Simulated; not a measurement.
# AlN (F-43m): free strain along [111] against strain, fitted and tested on a withheld row

System: AlN (F-43m), 1 N and 1 Al in the cell. From the study “AlN (F-43m) under biaxial strain in the (111) plane”.

Method: DFT LDA, scalar-relativistic, plane waves, PAW; PAW set soft_1. Settings shared by all rows: cutoff 420 eV. The PAW files were made for PBE; the program adapts parts of them to the functional of the run, but their partial waves stay those of PBE, an approximation that was not tested in this session. Only the zone centre was solved, so an instability at another wavevector cannot show here.

Stress is positive in compression; energies are extrapolated to zero smearing, and E0 is that at rest; the axis is the normal of the plane; the edges not held and the atoms are relaxed in each cell.

Results; the value marked ? is withheld:

| strain (%) | free strain along [111] (%) |
| --- | --- |
| -4 | 1.525 |
| -3 | 1.136 |
| -2 | 0.752 |
| -1 | 0.374 |
| 0 | 0.000 |
| 1 | ? |
| 2 | -0.728 |
| 3 | -1.082 |
| 4 | -1.430 |

**Question.** Fit the rows given and predict the free strain along [111] at strain = 1 %.

**Law.** A free edge answers a strain in proportion at first, so a cubic holds the ratio and its change. In symbols, y = c0 + c1 x + c2 x² + c3 x³, both in %, with free strain along [111] in %.

**Fit.** Least squares on 8 rows gives c0 = 3.5933e-4, c1 = -0.37021, c2 = 0.0029486 and c3 = 5.3591e-5.

| strain (%) | computed | fit | computed − fit |
| --- | --- | --- | --- |
| -4 | 1.525 | 1.5249 | 0.0001 |
| -3 | 1.136 | 1.1361 | -0.0001 |
| -2 | 0.752 | 0.7521 | -0.0001 |
| -1 | 0.374 | 0.3735 | 0.0005 |
| 0 | 0.000 | 0.0004 | -0.0004 |
| 2 | -0.728 | -0.7278 | -0.0002 |
| 3 | -1.082 | -1.0823 | 0.0003 |
| 4 | -1.430 | -1.4299 | -0.0001 |

At zero strain the ratio is −c1 = 0.37, the biaxial relaxation ratio of this plane.

**Prediction.** At strain = 1 % the law predicts -0.3668 %. The computed value is -0.367 %, within one unit of its last digit of the prediction. The row lies between fitted rows, so this is an interpolation. The miss is of the size of the rounding of the printed values.

Measured cost of this study's runs, whether or not they are used above (LDA, AlN, 2 atoms, cutoff 420 eV), all on 4 threads of Intel Xeon Platinum 8559C (Emerald Rapids), shared host:

| run | k-mesh | runs | wall time |
| --- | --- | --- | --- |
| cell relaxation | 10×10×10 | 1 | 0.99 s |
| cell relaxation | 12×12×12 | 9 | 1.1 to 4.9 s each |
| DFPT phonons | 12×12×12 | 9 | 3.4 to 6.6 s each |

[Hosts, paths, dates, database ids (printed as entryN), source tags and the programs' standing remarks are cut or masked in the printed files.]
